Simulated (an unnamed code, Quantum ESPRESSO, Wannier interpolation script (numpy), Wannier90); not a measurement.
# Turning the moments of HfCo, part 2 of 2

The moments of HfCo are set along different axes. Does the Hall vector follow them, and does its size change?

unnamed code; PBE, plane waves, spinors with spin–orbit coupling; Wannier interpolation.

So far. Step 5 (SCF on spinors, the unnamed code): The run ends ferromagnetic, in the typed pattern. Step 6 (Wannier functions): The run wrote the overlaps, projections and energies for the next step.

## Step 7: Berry-phase sums

Level of this step: Wannier interpolation of PBE plane-wave DFT on spinors with spin-orbit coupling, norm-conserving fully relativistic potentials; rigid bands, intrinsic parts; majority spin along the axis (Wannier interpolation script (numpy)).

The script again builds its own model from the overlaps and sums it.

Input file berry.in:

```
seed = w
model = projections
fermi_energy = 17.14247
temperature = 200
threads = 2
electrons = 13
moments = -0.028 -0.028 -0.028  0.496 0.496 0.496
meshes = 16 16 16  36 36 36  56 56 56
reduce_mesh = true
outer_window = 8.71 55.46
frozen_window = 8.71 20.14
subspace_iterations = 15
spread_steps = 150
start = atomic
l_leaves_out = 2 5  # p shells of the metals
broadening = 0.2
plane = -0.5 -0.0 -0.5  1 0 0  0 0 1
plane_points = 61
node_window = 0.2
node_mesh = 14
tight_binding_limit = true
bands_file = bands.tsv
path = 0 0 0  0 0.5 0  0.5 0.5 0  0 0 0  0.5 0.5 0.5  0 0.5 0
check_window = 1.5
```

Run with:

```console
$ python berry.py berry.in
```

Output:

```text
Wannier interpolation of Berry-phase quantities

 bands 86, functions 36, k-points 64 (4 4 4), neighbours 6
 states in the outer window: 60 to 68; frozen: 16 to 22
 subspace: Omega_I = 29.6529 A^2 after 15 iterations; least singular value of the projections 4.45e-02; spread descent 30 steps; share on the trial orbitals 0.9888
 total spread 47.7689 A^2
   n      centre (A)                     spread (A^2)
   1    1.5820    1.5820    1.5820     1.6912
   2    1.5820    1.5820    1.5820     1.6904
   3    1.5820    1.5820    1.5820     2.2573
   4    1.5820    1.5820    1.5820     2.2579
   5    1.5820    1.5820    1.5820     2.2577
   6    1.5820    1.5820    1.5820     2.2584
[...]
sums are averaged over 12 operations of the point group (6 with time reversal)
 Fermi level of the model for 13 electrons at 200 K: 17.0996 eV (-43 meV from the typed one)

 bands on the path within 1.5 eV of the Fermi level: miss against the run's own, r.m.s. 16.3 meV, largest 88 meV (990 levels)
 model ready after 8 s

 anomalous Hall conductivity at the Fermi level (S/cm)
   mesh            T = 0: yz          zx          xy    |  T: yz          zx          xy       seconds   points summed
   16   16   16        410.7       410.7       410.7  |       226.1       226.1       226.1       5.1      4096
   36   36   36       -554.6      -554.6      -554.6  |      -130.4      -130.4      -130.4       6.6      5440
   56   56   56        119.2       119.2       119.2  |        71.1        71.1        71.1      22.5     18432
 mesh 16 16 16: spin Hall z:xy x:yz y:zx     530.6     530.6     530.6; orbital    2656.9    2656.9    2656.9; Nernst  -0.159  -0.159  -0.159
 mesh 36 36 36: spin Hall z:xy x:yz y:zx     569.8     569.8     569.8; orbital    2544.5    2544.5    2544.5; Nernst  -0.489  -0.489  -0.489
 mesh 56 56 56: spin Hall z:xy x:yz y:zx     465.6     465.6     465.6; orbital    2688.5    2688.5    2688.5; Nernst  -0.675  -0.675  -0.675
 without the off-diagonal position elements, mesh 36 36 36, at T:      -125.2      -125.2      -125.2
 largest part removed by the averaging on the shifted mesh 16 16 16 (noise of model and mesh): ahc 139, shc 163, ohc 285

 at the Fermi level, T = 200 K: states below 13.000, density of states 1.558 /eV a cell
 anomalous Nernst conductivity yz zx xy (A/(m K)):    -0.675    -0.675    -0.675
 plasma energies xx yy zz (eV):    4.499    4.499    4.499
 spin moment of the model (muB):    0.490    0.490    0.490
 orbital moment about the atoms (muB):   0.0403   0.0403   0.0403
 spin Hall conductivity ((hbar/e) S/cm); rows current, columns field
   x         0.0      -49.9       49.9
            38.2       25.1      465.6
           -38.2     -465.6      -25.1
   y       -25.1      -38.2     -465.6
            49.9        0.0      -49.9
           465.6       38.2       25.1
   z        25.1      465.6       38.2
          -465.6      -25.1      -38.2
           -49.9       49.9        0.0
 orbital (atom-centred) Hall conductivity ((hbar/e) S/cm); rows current, columns field
   x         0.0       23.2      -23.2
            -0.3       11.7     2688.5
             0.3    -2688.5      -11.7
   y       -11.7        0.3    -2688.5
           -23.2        0.0       23.2
          2688.5       -0.3       11.7
   z        11.7     2688.5       -0.3
         -2688.5      -11.7        0.3
            23.2      -23.2        0.0
[...]
curvature map on 61 x 61 points: largest |Omega| x y z (A^2)       96.2      507.3       96.0

 touching points of neighbouring bands within 0.2 eV: 34 found (6 s; the search isn't exhaustive)
    k (fractional)              lower band  E-EF (eV)  Chern number
  -0.4962   0.4962  -0.4962       15      -0.087 line or unresolved
  -0.4962   0.4962   0.4962       15      -0.087 line or unresolved
   0.2516   0.4698   0.2516       14       0.107 line or unresolved
   0.4698   0.2516   0.2516       14       0.107 line or unresolved
   0.2516   0.2516   0.4697       14       0.107 line or unresolved
   0.1000   0.1000  -0.4664       14       0.058 line or unresolved
  -0.4662   0.1006   0.1001       14       0.064 line or unresolved
   0.1006  -0.4662   0.1001       14       0.064 line or unresolved
  -0.4965  -0.4965   0.0873       12      -0.080       +1
  -0.4965   0.0873  -0.4965       12      -0.080       +1
   0.0873  -0.4965  -0.4965       12      -0.080       +1
   0.4962  -0.4962   0.4962       15      -0.087 line or unresolved
   0.4962  -0.4962  -0.4962       15      -0.087 line or unresolved
  -0.4986  -0.4775   0.1446       14       0.047       -1
  -0.4775   0.1446  -0.4986       14       0.047       -1
   0.1446  -0.4775  -0.4986       14       0.047       -1
  -0.0873   0.4965   0.4965       12      -0.080       -1
   0.4965  -0.0873   0.4965       12      -0.080       -1
   0.4965   0.4965  -0.0873       12      -0.080       -1
   0.5000   0.1724  -0.3746       14       0.045 line or unresolved
   0.1724   0.5000  -0.3746       14       0.045 line or unresolved
   0.1724  -0.3746   0.5000       14       0.045 line or unresolved
  -0.3746   0.1724   0.5000       14       0.045 line or unresolved
   0.5000  -0.3744   0.1725       14       0.045 line or unresolved
  -0.3744   0.5000   0.1725       14       0.045 line or unresolved
  -0.1378   0.4953   0.4953       14       0.110       -1
   0.4953  -0.1378   0.4953       14       0.110       -1
   0.4953   0.4953  -0.1378       14       0.110       -1
  -0.4998  -0.3701  -0.1747       14       0.046 line or unresolved
  -0.3701  -0.4998  -0.1747       14       0.046 line or unresolved
  -0.1747  -0.3701  -0.4997       14       0.046 line or unresolved
  -0.3701  -0.1747  -0.4997       14       0.046 line or unresolved
  -0.4997  -0.1748  -0.3701       14       0.046 line or unresolved
  -0.1748  -0.4997  -0.3701       14       0.046 line or unresolved

 done after 57 s
```

It took 58 s on 2 threads of Arm Neoverse V2, shared host; peak memory 0.33 GiB.

Counting electrons on the dense mesh moves the Fermi energy by -43 meV from the typed one; the mesh and smearing of the self-consistent run and the miss of the model all enter. All sums of the script use the moved value.

The model follows the run's bands within 1.5 eV of the Fermi energy to 16 meV r.m.s. and 88 meV at worst, inside the 50 and 400 meV that were set as limits.

On the meshes from coarse to fine the Hall conductivity along the spin axis at 200 K reads 392, -226 and 123 S/cm. The last step changes it by about 283 %, so the sum is not converged.

T = 200 K, mesh [56, 56, 56]. Table of anomalous Hall conductivity, yz = zx = xy by shift of the Fermi energy, zero at the neutral filling:

```csv
shift of the Fermi energy (eV),"anomalous Hall conductivity, yz = zx = xy (S/cm)"
-1.50,217
-1.40,38
-1.35,-334
-1.25,-773
-1.20,-1125
-1.10,-375
-1.00,-168
-0.95,-103
-0.85,-126
-0.75,-141
-0.70,-168
-0.60,-160
-0.55,-172
-0.45,-135
-0.35,-168
-0.30,-128
-0.20,-122
-0.10,-51.7
-0.05,30.8
0.00,71.1
0.05,117
0.10,43.6
0.20,47.8
0.30,118
0.35,187
0.45,227
0.55,142
0.60,79.1
0.70,199
0.75,169
0.85,314
0.95,308
1.00,233
1.10,87.9
1.20,-269
1.25,-463
1.35,-128
1.40,-84.2
1.50,-66.2
```

## Step 8: The runs together

```csv
run,Hall conductivity along the spin axis (S/cm),"miss along the path near the Fermi energy, r.m.s. (eV)",Hall vector (S/cm)
"spin along (0.00, 0.00, 1.00)",360,0.0168,"(0, 0, 360)"
"spin along (0.58, 0.58, 0.58)",123,0.0163,"(71, 71, 71)"
```

## Step 9: Summary of results

```yaml
hall_conductivity_along_the_spin_axis_spin_along_0p00_0p00_1p00: 360 S/cm, in doubt
hall_conductivity_along_the_spin_axis_spin_along_0p58_0p58_0p58: 123 S/cm, in doubt
```

The part along the spin axis is 360 and 123 S/cm for the axes in turn; the spread, 237, is no larger than the last mesh step of the sums (349), so no anisotropy is resolved. In doubt for spin along (0.00, 0.00, 1.00): the Hall value (not converged in the mesh). In doubt for spin along (0.58, 0.58, 0.58): the Hall value (not converged in the mesh; on the coarsest mesh the averaging over the point group removed a part that isn't small against it). Some of the Wannier steps also ran the program's own minimisation, which isn't used in the sums. The free energy is lowest for spin along (0.00, 0.00, 1.00), by 0.092 meV a cell; on these meshes that difference is a rough guide at best. Only the intrinsic part is computed; wherever there are carriers, scattering adds side-jump and skew parts of either sign. The typed magnetic state was kept; it was not shown to be the lowest, and a real sample may order otherwise.

[Logs and program files are shortened in this print: banners, set-up blocks, solver, clock and traceback lines can be left out without a mark of their own.]

[Logs are printed without paths, hosts, clocks, repeated set-up lines and the standing remarks that a program may print on its own settings, such as how far it seeks lower states.]

[Hosts, paths, dates, database ids (printed as entryN), source tags and the programs' standing remarks are cut or masked in the printed files.]

[Where a cell is said to come from a database of computed structures, the database is the Materials Project.]

[Lattice constants of own cells that a recipe calls measured were typed without a cited source.]

[This study's Quantum ESPRESSO runs used version 7.5.]
